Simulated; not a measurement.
# Simulated XPS, UPS and emission spectra of MnO2, part 4 of 5

Aim: the valence spectrum of MnO2 from He I to hard X-rays, and which orbitals make each feature.

DFT, PBE, plane-wave PAW, default files, scalar-relativistic (the session's first sound run).

So far. Step 2 (The base run): At this lattice the functional leaves a pressure of 5.7 GPa, which widens the bands against the functional's own equilibrium. At the Fermi level the DOS is 0.09 states/eV a cell, a small value.

In doubt: warnings of the run leave room for a lower electronic state (step 6), so energies may not be the lowest and differences between runs may mislead.

### 6. With LDA

This step: DFT, LDA, plane-wave PAW, default files, scalar-relativistic.

The run is repeated with LDA on the same cell, to see how much the levels hang on the functional.

Input file input.yaml:

```yaml
crystal:
  lattice:
    - [4.3983, 0.0, 0.0]
    - [0.0, 4.3983, 0.0]
    - [0.0, 0.0, 2.873]
  atoms:
    - { symbol: Mn, position: [0.5, 0.5, 0.5], spin: 4.0 }
    - { symbol: Mn, position: [0.0, 0.0, 0.0], spin: 4.0 }
    - { symbol: O, position: [0.80515, 0.19485, 0.5] }
    - { symbol: O, position: [0.69485, 0.69485, 0.0] }
    - { symbol: O, position: [0.19485, 0.80515, 0.5] }
    - { symbol: O, position: [0.30515, 0.30515, 0.0] }
magnetization:
  spin_polarized: true
kpoints:
  mp_grid: { grid: [6, 6, 8] }
  band_path:
    path:
      - [[0.0, 0.0, 0.0], [0.0, 0.5, 0.0], [0.5, 0.5, 0.0], [0.0, 0.0, 0.0], [0.0, 0.0, 0.5], [0.0, 0.5, 0.5], [0.5, 0.5, 0.5], [0.0, 0.0, 0.5]]
      - [[0.0, 0.5, 0.0], [0.0, 0.5, 0.5]]
      - [[0.5, 0.5, 0.0], [0.5, 0.5, 0.5]]
    npoints: 10
scf:
  occupations: { method: fermi_dirac, width: 0.02 }
  n_extra_bands: 16
hamiltonian:
  xc: lda
  pseudopotentials: { kind: paw }
output:
  forces: true
  stress: true
  dos:
    projected: true
    de: 0.05
    e_range: [-36, 12]
    nscf_kmesh: { grid: [10, 10, 14] }
  fatbands: true
```

Command:

```
$ dft run input.yaml --threads 2 --pin off --max-ram 4096MiB --backend cpu --events-out ev --progress --plain --runs-dir out
```

Numbers of over 12 decimals in the logs are rounded to 6 here.

Log:

```text
[...]
Crystal: 6 atoms, lattice volume = 55.578 Å³
Basis set: ecut = 420 eV, 1073 PW (Γ)
Bands: 43, of which v1, the nominal top of the filled ones, is band 27 counted from 1 (26 counted from 0)
Symmetry: 16 space group operations
[...]
k-points: 50 of 288
[...]
Starting moments: Σ|m| = 8 μB on 2 of 6 sites
[...]
SCF iter   1: F=—  HF=-9903.590379 eV  |F-HF|=—  |Δ(HF+E_count)|=         —  Δρ=8.43e-2 (↑6.08e-2 ↓8.43e-2)  dr2=2.20e0  dr2_m=2.01e0  M=5.883 μB ∫|m|=6.063 μB  β_m=0.30  ethr=3.10e-3  ⟨swp⟩=5.4  Hψ=16231  notcnv=0  defer=10
[...]
SCF iter  12: F=-9903.387663 eV  HF=-9903.387663 eV  |F-HF|=3.00e-9  |Δ(HF+E_count)|=  5.33e-10  Δρ=1.93e-6 (↑1.31e-6 ↓1.93e-6)  dr2=4.60e-9  dr2_m=1.03e-10  M=5.881 μB ∫|m|=5.976 μB  ethr=8.23e-11  ⟨swp⟩=7.1  Hψ=20516  notcnv=0
SCF 1 converged in 12 iterations: F = -9903.387663 eV  dr2 = 4.60e-9
[...]
SCF converged after 12 iterations
Magnetization: 5.8812 μB (29.9406 up, 24.0594 down)
Absolute magnetization: 5.9901 μB (∫|ρ↑−ρ↓|, with the PAW one-centre terms)
[...]
Per-site moments (μB) at R_I (Å): [(2.304305, 0.775287), (2.304305, 0.775287), (0.111049, 0.775287), (0.111049, 0.775287), (0.111049, 0.775287), (0.111049, 0.775287)]
Free energy (F): -9903.387663 eV
[...]
Internal energy: -9903.385748 eV  (E = F + TS)
E sigma→0 (E₀):  -9903.386706 eV
Entropy (-TS):   -0.001915 eV (-0.319 meV/atom)
Fermi energy:    10.662812 eV
[...]
--- Forces (eV/Å), atoms counted from 1 ---
  atom   1  Mn     0.00000000     0.00000000     0.00000000
  atom   2  Mn     0.00000000    -0.00000000     0.00000000
  atom   3  O      0.07061612    -0.07061612     0.00000000
  atom   4  O     -0.07061612    -0.07061612     0.00000000
  atom   5  O     -0.07061612     0.07061612     0.00000000
  atom   6  O      0.07061612     0.07061612     0.00000000
  max |Σ_I F_I| component: 2.78e-17 eV/Å
--- Stress (GPa, compression-positive) ---
       -9.797474       0.000000       0.000000
        0.000000      -9.797474       0.000000
        0.000000       0.000000     -15.625549
  P = ⅓ Tr σ = -11.7402 GPa (-117.402 kbar)
--- Band table (eV; the first three rows and the last of 100) ---
  k-point 0 ↑: bands = [... 23 lower, 8.2371, 8.3729, 8.7375, 9.2498, 9.2498, 9.8745, 10.4171, 10.6665, ... 12 higher]
  k-point 1 ↑: bands = [... 23 lower, 8.1729, 8.4663, 8.9217, 9.6210, 9.6210, 9.6612, 10.5901, 10.7252, ... 12 higher]
  k-point 2 ↑: bands = [... 23 lower, 8.0933, 8.4848, 9.0480, 9.2529, 10.1132, 10.1132, 10.3689, 11.2299, ... 12 higher]
  k-point 49 ↓: bands = [... 23 lower, 9.0291, 11.4639, 11.4639, 11.4831, 11.4831, 11.9419, 11.9419, 13.8086, ... 12 higher]
```

Elapsed: 34 s, on 2 threads of Arm Neoverse V2, shared host; peak memory 0.56 GiB; 67 s of CPU time.

Numbers from this step:

- free energy: -9903.3877 eV
- energy at zero smearing: -9903.3867 eV
- smearing term TS: 0.001915 eV
- Fermi energy: 10.66 eV
- magnetization: 5.881 μB
- absolute magnetization: 5.990 μB
- site moments: 2.304, 2.304, 0.1110, 0.1110, 0.1110, 0.1110 μB
- pressure: -11.74 GPa
- share of occupied states in no projected shell: 0.0047 of the occupied states in the window
- DOS at the Fermi level: 1.813 states/eV/cell

Electronic bands along the path, in eV, zero at the Fermi level; # counts the bands kept:

| point | up #17 | up #18 | up #19 | up #20 | down #13 | down #14 | down #15 | down #16 |
| --- | --- | --- | --- | --- | --- | --- | --- | --- |
| Γ | -0.78 | -0.24 | 0.01 | 2.60 | -0.18 | 0.11 | 0.26 | 0.26 |
| halfway | -0.89 | -0.18 | 0.71 | 2.44 | 0.14 | 0.48 | 0.50 | 0.65 |
| X | -0.62 | -0.62 | 2.10 | 2.10 | 0.50 | 0.50 | 0.86 | 0.86 |
| halfway | -0.20 | -0.20 | 1.76 | 1.76 | 0.26 | 0.26 | 0.57 | 0.57 |
| M | 0.03 | 0.03 | 1.41 | 1.41 | -0.14 | -0.14 | 0.28 | 0.28 |
| halfway | -0.56 | -0.08 | 0.86 | 2.33 | -0.11 | 0.27 | 0.54 | 0.88 |
| Γ | -0.78 | -0.24 | 0.01 | 2.60 | -0.18 | 0.11 | 0.26 | 0.26 |
| halfway | -0.55 | -0.29 | 0.57 | 1.79 | 0.31 | 0.35 | 0.71 | 1.29 |
| Z | -0.11 | -0.11 | 1.19 | 1.19 | 0.77 | 0.77 | 1.17 | 1.17 |
| halfway | -0.05 | -0.05 | 0.47 | 0.47 | 0.66 | 0.66 | 0.78 | 0.78 |
| R | 0.01 | 0.01 | 0.15 | 0.15 | -0.02 | -0.02 | 0.79 | 0.79 |
| halfway | -0.22 | -0.22 | 0.62 | 0.62 | 0.28 | 0.28 | 0.80 | 0.80 |
| A | -0.73 | -0.73 | 1.60 | 1.60 | 0.81 | 0.81 | 0.82 | 0.82 |
| halfway | -0.44 | 0.05 | 0.07 | 1.59 | 0.24 | 0.78 | 0.79 | 0.99 |
| Z | -0.11 | -0.11 | 1.19 | 1.19 | 0.77 | 0.77 | 1.17 | 1.17 |
| jump to X | -0.62 | -0.62 | 2.10 | 2.10 | 0.50 | 0.50 | 0.86 | 0.86 |
| halfway | -0.54 | -0.54 | 0.86 | 0.86 | 0.61 | 0.61 | 1.08 | 1.08 |
| R | 0.01 | 0.01 | 0.15 | 0.15 | -0.02 | -0.02 | 0.79 | 0.79 |
| jump to M | 0.03 | 0.03 | 1.41 | 1.41 | -0.14 | -0.14 | 0.28 | 0.28 |
| halfway | -0.43 | -0.43 | 1.76 | 1.76 | 0.51 | 0.51 | 0.86 | 0.86 |
| A | -0.73 | -0.73 | 1.60 | 1.60 | 0.81 | 0.81 | 0.82 | 0.82 |

Of the projections kept (Mn s, Mn d, O s, O p, not projected), the largest for each band there; the rest of the weight can lie on other orbitals:

```csv
point,up #17,up #18,up #19,up #20,down #13,down #14,down #15,down #16
Γ,O p 0.96,Mn d 0.78,Mn d 0.57,O p 0.55,Mn d 0.99,Mn d 0.86,Mn d 1.00,Mn d 1.00
X,Mn d 0.52,Mn d 0.52,O p 0.48,O p 0.48,Mn d 0.84,Mn d 0.84,Mn d 0.87,Mn d 0.87
M,O p 0.58,O p 0.58,Mn d 0.57,Mn d 0.57,Mn d 0.95,Mn d 0.95,Mn d 1.00,Mn d 1.00
Γ,O p 0.96,Mn d 0.78,Mn d 0.57,O p 0.55,Mn d 0.99,Mn d 0.86,Mn d 1.00,Mn d 1.00
Z,O p 0.56,O p 0.56,Mn d 0.58,Mn d 0.58,Mn d 0.96,Mn d 0.96,Mn d 0.77,Mn d 0.77
R,O p 0.54,O p 0.54,Mn d 0.73,Mn d 0.73,Mn d 0.98,Mn d 0.98,Mn d 0.98,Mn d 0.98
```

The DOS has structure finer than the step of the table below, so its rows give means over 1 eV, whole bins alone (the curve runs from -21.5 to 11.9 eV). Peaks (eV: height): total -17.9: 9.66, -6.6: 6.61, -2.0: 6.38, 0.8: 7.50; O 2p -6.6: 4.44, -4.8: 3.35, -4.1: 4.10, -1.7: 3.56; Mn 3d -2.5: 2.45, -2.0: 3.85, 0.8: 6.28, 1.9: 3.09; O 2s -17.9: 8.57; Mn 4s -18.7: 0.393, -6.6: 0.140, 11.2: 0.576.

* holds the states left over by the projection beside any projected weight of its own. DOS against E, zero at the Fermi level; means over each step; values in states/eV/cell:

```csv
E (eV),total,O 2p,Mn 3d,O 2s,Mn 4s,Mn 4p*
-20,0.156,9.7e-4,8.1e-4,0.0990,0.0550,3.2e-4
-19,1.58,0.0224,0.0408,1.17,0.333,0.00710
-18,5.68,0.0472,0.402,5.03,0.155,0.0308
-17,0.587,0.00281,0.0368,0.541,9.2e-4,0.00351
-16,0,0,0,0,0,0
-15,0,0,0,0,0,0
-14,0,0,0,0,0,0
-13,0,0,0,0,0,0
-12,0,0,0,0,0,0
-11,0,0,0,0,0,0
-10,0,0,0,0,0,0
-9,0,0,0,0,0,0
-8,0.393,0.242,0.129,0.00510,0.0147,0.00154
-7,3.56,2.38,1.04,0.0241,0.0935,0.0267
-6,4.53,2.95,1.46,0.0295,0.0632,0.0327
-5,3.88,2.63,1.12,0.0599,0.0449,0.0344
-4,5.03,3.56,1.32,0.0567,0.0267,0.0616
-3,3.98,2.55,1.36,0.0237,0.0130,0.0365
-2,4.51,2.48,1.96,0.0298,0.0178,0.0318
-1,2.67,1.63,1.00,0.0118,0.00683,0.0211
0,3.05,0.931,2.03,0.0478,0.0110,0.0252
1,4.31,0.867,3.28,0.113,0.0134,0.0328
2,3.72,1.30,2.25,0.123,0.00837,0.0376
3,2.45,0.919,1.38,0.112,0.00564,0.0270
4,1.84,0.750,1.03,0.0323,0.00190,0.0182
5,0.0906,0.0397,0.0494,5.9e-4,4.2e-5,8.7e-4
6,0,0,0,0,0,0
7,0.00160,1.9e-5,0,6.0e-4,9.3e-4,4.3e-5
8,0.108,0.00483,3.6e-4,0.0347,0.0626,0.00515
9,0.300,0.0236,0.00152,0.0715,0.175,0.0289
10,0.609,0.0514,0.00348,0.0886,0.336,0.130
11,1.66,0.0752,0.00782,0.0789,0.521,0.980
```

Side by side:

```csv
quantity,this run,base run,difference
DOS at the Fermi level (states/eV/cell),1.8127,0.0936,1.72
```

### 7. Another Hubbard U: Mn 7 eV

This step: DFT, PBE+U, plane-wave PAW, default files, scalar-relativistic.

U isn't known exactly, so another value shows how far the peaks follow it.

Changes to input.yaml since step 6:

```diff
@@ -26,4 +26,5 @@
 hamiltonian:
-  xc: lda
+  xc: pbe
   pseudopotentials: { kind: paw }
+  hubbard: [{ species: Mn, l: d, u_eff: 7.0 }]
 output:
```

Log:

```text
[...]
Crystal: 6 atoms, lattice volume = 55.578 Å³
Basis set: ecut = 420 eV, 1073 PW (Γ), exchange–correlation on 60×60×40 points (8 copies of the dense FFT grid, shifted against one another)
Bands: 43, of which v1, the nominal top of the filled ones, is band 27 counted from 1 (26 counted from 0)
Symmetry: 16 space group operations
[...]
k-points: 50 of 288
[...]
Starting moments: Σ|m| = 8 μB on 2 of 6 sites
[...]
SCF iter   1: F=—  HF=-10058.214013 eV  |F-HF|=—  |Δ(HF+E_count)|=         —  Δρ=1.12e-1 (↑1.12e-1 ↓5.86e-2)  dr2=1.24e1  dr2_m=1.04e0  M=6.567 μB ∫|m|=8.905 μB  β_m=1.00  ethr=3.10e-3  ⟨swp⟩=5.4  Hψ=16058  notcnv=0  defer=10
[...]
SCF iter  14: F=-10058.485728 eV  HF=-10058.485728 eV  |F-HF|=4.26e-9  |Δ(HF+E_count)|=   2.19e-8  Δρ=3.56e-6 (↑3.56e-6 ↓2.84e-6)  dr2=2.34e-8  dr2_m=1.32e-9  M=6.040 μB ∫|m|=7.939 μB  ethr=1.85e-10  ⟨swp⟩=8.0  Hψ=20807  notcnv=0
SCF 1 converged in 14 iterations: F = -10058.485728 eV  dr2 = 2.34e-8
[...]
Symmetry: 8 space group operations
k-points: 65 of 288
[...]
Starting moments: Σ|m| = 8 μB on 2 of 6 sites; this step starts from the density that it was given
iter 1 solved again at ethr=4.24e-11 eV; its pass at ethr=1.85e-6 eV (dr2=2.29e-8 eV) is discarded
[...]
SCF iter   4: F=-10058.485728 eV  HF=-10058.485728 eV  |F-HF|=0.00e0  |Δ(HF+E_count)|=   4.41e-8  Δρ=2.19e-7 (↑1.78e-7 ↓2.19e-7)  dr2=3.08e-11  dr2_m=1.05e-11  M=6.040 μB ∫|m|=7.939 μB  ethr=1.85e-10  ⟨swp⟩=1.0  Hψ=11700  notcnv=0
an SCF along what the orbitals of the run's state read of its open shells (or to have them read: on a GPU, or by another smearing), with 8 of the crystal's symmetry operations given up (65 k-points in place of 50), reached no lower state that the run goes on to. This is no proof of a minimum
[...]
SCF converged after 14 iterations
Magnetization: 6.0395 μB (30.0198 up, 23.9802 down)
Absolute magnetization: 7.9443 μB (∫|ρ↑−ρ↓|, with the PAW one-centre terms)
[...]
Per-site moments (μB) at R_I (Å): [(2.987351, 0.775287), (2.987351, 0.775287), (-0.220263, 0.775287), (-0.220263, 0.775287), (-0.220263, 0.775287), (-0.220263, 0.775287)]
Free energy (F): -10058.485728 eV
[...]
Internal energy: -10058.483484 eV  (E = F + TS)
E sigma→0 (E₀):  -10058.484606 eV
Entropy (-TS):   -0.002244 eV (-0.374 meV/atom)
Fermi energy:    10.443235 eV
[...]
--- Forces (eV/Å), atoms counted from 1 ---
  atom   1  Mn     0.00000000     0.00000000     0.00000000
  atom   2  Mn     0.00000000    -0.00000000     0.00000000
  atom   3  O     -0.17378470     0.17378470     0.00000000
  atom   4  O      0.17378470     0.17378470     0.00000000
  atom   5  O      0.17378470    -0.17378470     0.00000000
  atom   6  O     -0.17378470    -0.17378470     0.00000000
  max |Σ_I F_I| component: 5.55e-17 eV/Å
--- Stress (GPa, compression-positive) ---
       17.481854       0.000000       0.000000
        0.000000      17.481854       0.000000
        0.000000       0.000000      27.755513
  P = ⅓ Tr σ = 20.9064 GPa (209.064 kbar)
--- Band table (eV; the first three rows and the last of 100) ---
  k-point 0 ↑: bands = [... 23 lower, 7.1897, 7.7395, 9.2550, 9.5000, 9.6611, 10.2101, 10.2101, 10.7823, ... 12 higher]
  k-point 1 ↑: bands = [... 23 lower, 7.5033, 7.5033, 9.2246, 9.2570, 9.9715, 10.1855, 10.1855, 10.6030, ... 12 higher]
  k-point 2 ↑: bands = [... 23 lower, 8.0321, 8.0321, 8.3727, 9.1585, 10.0442, 10.0442, 10.1469, 10.5886, ... 12 higher]
  k-point 49 ↓: bands = [... 23 lower, 9.5422, 14.7007, 14.7007, 14.9631, 14.9631, 15.0271, 15.0271, 15.3856, ... 12 higher]
Occupation matrices written to <dir>
```

It took 79 s on 2 threads; peak memory 1.1 GiB; 2.6 min of CPU time.

Numbers from this step:

```
free energy                                    : -10058.4857 eV
energy at zero smearing                        : -10058.4846 eV
smearing term TS                               : 0.002244 eV
Fermi energy                                   : 10.44 eV
magnetization                                  : 6.040 μB
absolute magnetization                         : 7.944 μB
site moments                                   : 2.987, 2.987, -0.2203, -0.2203, -0.2203, -0.2203 μB
pressure                                       : 20.91 GPa
share of occupied states in no projected shell : 0.0051 of the occupied states in the window
DOS at the Fermi level                         : 1.645 states/eV/cell
```

The electronic bands at the labelled points (eV, zero at the Fermi level; # counts the bands kept):

```
    point  up #17  up #18  up #19  up #20  down #9  down #10  down #11  down #12
        Γ   -0.21   -0.21    0.36    2.84    -1.26     -0.53     -0.53      0.18
  halfway   -0.81    0.08    0.88    2.72    -1.58     -1.43     -0.80     -0.11
        X   -0.52   -0.52    2.25    2.25    -2.23     -2.23     -0.69     -0.69
  halfway   -0.18   -0.18    1.76    1.76    -2.18     -2.18     -1.02     -1.02
        M    0.00    0.00    1.11    1.11    -1.74     -1.74     -1.52     -1.52
  halfway   -0.14    0.04    0.71    2.65    -1.81     -1.75     -1.01     -0.38
        Γ   -0.21   -0.21    0.36    2.84    -1.26     -0.53     -0.53      0.18
  halfway   -0.38   -0.27    0.17    1.93    -2.62     -1.38     -1.38     -0.41
        Z   -0.24   -0.24    1.04    1.04    -2.23     -2.23     -1.66     -1.66
  halfway   -0.24   -0.24    0.19    0.19    -1.90     -1.90     -1.57     -1.57
        R   -0.46   -0.46   -0.07   -0.07    -1.94     -1.94     -1.12     -1.12
  halfway   -0.22   -0.22    0.44    0.44    -1.47     -1.47     -1.00     -1.00
        A   -0.28   -0.28    1.71    1.71    -1.09     -1.09     -0.88     -0.88
  halfway   -0.39   -0.35   -0.09    1.62    -1.68     -1.56     -1.51     -1.21
        Z   -0.24   -0.24    1.04    1.04    -2.23     -2.23     -1.66     -1.66
jump to X   -0.52   -0.52    2.25    2.25    -2.23     -2.23     -0.69     -0.69
  halfway   -0.35   -0.35    0.91    0.91    -2.08     -2.08     -0.81     -0.81
        R   -0.46   -0.46   -0.07   -0.07    -1.94     -1.94     -1.12     -1.12
jump to M    0.00    0.00    1.11    1.11    -1.74     -1.74     -1.52     -1.52
  halfway   -0.24   -0.24    1.74    1.74    -1.71     -1.71     -1.44     -1.44
        A   -0.28   -0.28    1.71    1.71    -1.09     -1.09     -0.88     -0.88
```

Of the projections kept (Mn s, Mn d, O s, O p, not projected), the largest for each band there; the rest of the weight can lie on other orbitals:

| point | up #17 | up #18 | up #19 | up #20 | down #9 | down #10 | down #11 | down #12 |
| --- | --- | --- | --- | --- | --- | --- | --- | --- |
| Γ | O p 0.99 | O p 0.99 | O p 1.00 | O p 0.66 | O p 0.99 | O p 0.99 | O p 0.99 | O p 0.99 |
| X | O p 0.94 | O p 0.94 | O p 0.61 | O p 0.61 | O p 0.93 | O p 0.93 | O p 0.96 | O p 0.96 |
| M | O p 0.90 | O p 0.90 | Mn d 0.48 | Mn d 0.48 | O p 0.85 | O p 0.85 | O p 0.98 | O p 0.98 |
| Γ | O p 0.99 | O p 0.99 | O p 1.00 | O p 0.66 | O p 0.99 | O p 0.99 | O p 0.99 | O p 0.99 |
| Z | O p 0.89 | O p 0.89 | Mn d 0.46 | Mn d 0.46 | O p 0.91 | O p 0.91 | O p 0.91 | O p 0.91 |
| R | Mn d 0.51 | Mn d 0.51 | O p 0.68 | O p 0.68 | O p 0.84 | O p 0.84 | O p 0.99 | O p 0.99 |

The DOS has structure finer than the step of the table below, so its rows give means over 1 eV, whole bins alone (the curve runs from -20.9 to 11.9 eV). Peaks (eV: height): total -17.2: 15.0, -1.3: 6.55, -0.4: 7.27, 4.8: 8.34; O 2p -5.1: 3.54, -3.3: 4.66, -1.3: 5.63, -0.4: 6.36; Mn 3d -6.6: 4.29, 3.9: 5.68, 4.4: 5.01, 4.8: 7.40; O 2s -17.2: 13.6; Mn 4s -18.3: 0.408, -5.9: 0.147, -4.6: 0.114.

* holds the states left over by the projection beside any projected weight of its own. The DOS by E, zero at the Fermi level; means over each step; values in states/eV/cell:

| E (eV) | total | O 2p | Mn 3d | O 2s | Mn 4s | Mn 4p* |
| --- | --- | --- | --- | --- | --- | --- |
| -20 | 0 | 0 | 0 | 0 | 0 | 0 |
| -19 | 0.613 | 0.00592 | 0.00580 | 0.419 | 0.180 | 0.00204 |
| -18 | 2.74 | 0.0373 | 0.112 | 2.24 | 0.323 | 0.0151 |
| -17 | 4.65 | 0.0275 | 0.360 | 4.20 | 0.0277 | 0.0221 |
| -16 | 0 | 0 | 0 | 0 | 0 | 0 |
| -15 | 0 | 0 | 0 | 0 | 0 | 0 |
| -14 | 0 | 0 | 0 | 0 | 0 | 0 |
| -13 | 0 | 0 | 0 | 0 | 0 | 0 |
| -12 | 0 | 0 | 0 | 0 | 0 | 0 |
| -11 | 0 | 0 | 0 | 0 | 0 | 0 |
| -10 | 0 | 0 | 0 | 0 | 0 | 0 |
| -9 | 0.152 | 0.0461 | 0.102 | 0.00236 | 0.00213 | 3.6e-4 |
| -8 | 2.14 | 0.535 | 1.58 | 0.0102 | 0.00968 | 0.00726 |
| -7 | 2.94 | 0.463 | 2.46 | 0.00848 | 0.0105 | 0.00519 |
| -6 | 3.60 | 1.56 | 1.91 | 0.0207 | 0.0814 | 0.0146 |
| -5 | 4.21 | 2.61 | 1.41 | 0.0658 | 0.0805 | 0.0406 |
| -4 | 3.46 | 2.47 | 0.854 | 0.0475 | 0.0561 | 0.0342 |
| -3 | 4.45 | 3.76 | 0.527 | 0.0506 | 0.0298 | 0.0812 |
| -2 | 2.80 | 2.45 | 0.273 | 0.0294 | 0.0149 | 0.0363 |
| -1 | 4.12 | 3.72 | 0.320 | 0.0376 | 0.00718 | 0.0367 |
| 0 | 2.55 | 2.12 | 0.343 | 0.0559 | 0.00263 | 0.0219 |
| 1 | 1.01 | 0.509 | 0.405 | 0.0756 | 0.00426 | 0.0145 |
| 2 | 1.10 | 0.639 | 0.404 | 0.0451 | 0.00247 | 0.0151 |
| 3 | 1.49 | 0.935 | 0.522 | 0.0152 | 0.00144 | 0.0164 |
| 4 | 3.90 | 0.231 | 3.53 | 0.0971 | 0.0116 | 0.0315 |
| 5 | 4.17 | 0.592 | 3.45 | 0.0717 | 0.0133 | 0.0375 |
| 6 | 1.85 | 0.535 | 1.26 | 0.0282 | 0.00402 | 0.0175 |
| 7 | 0.0642 | 0.0218 | 0.0413 | 4.0e-4 | 1.7e-4 | 6.0e-4 |
| 8 | 0.00330 | 5.3e-5 | 0 | 0.00126 | 0.00192 | 5.8e-5 |
| 9 | 0.114 | 0.00554 | 6.1e-4 | 0.0367 | 0.0672 | 0.00444 |
| 10 | 0.298 | 0.0242 | 0.00206 | 0.0697 | 0.177 | 0.0251 |
| 11 | 0.603 | 0.0517 | 0.00428 | 0.0858 | 0.339 | 0.122 |

The two runs compared:

| quantity | this run | base run | difference |
| --- | --- | --- | --- |
| DOS at the Fermi level (states/eV/cell) | 1.6448 | 0.0936 | 1.55 |

(Part 4 of 5 ends here.)

[Logs are printed without paths, hosts, clocks, repeated set-up lines and the standing remarks that a program may print on its own settings, such as how far it seeks lower states.]

[Hosts, paths, dates, database ids (printed as entryN), source tags and the programs' standing remarks are cut or masked in the printed files.]

[Maps of the electrostatic potential energy from the program leave out the sawtooth potential of an applied field or a dipole correction, so their vacuum need not be flat; work functions include it.]

[Peak lists hold at most the 14 tallest peaks of each spectrum; further lines can be left out.]
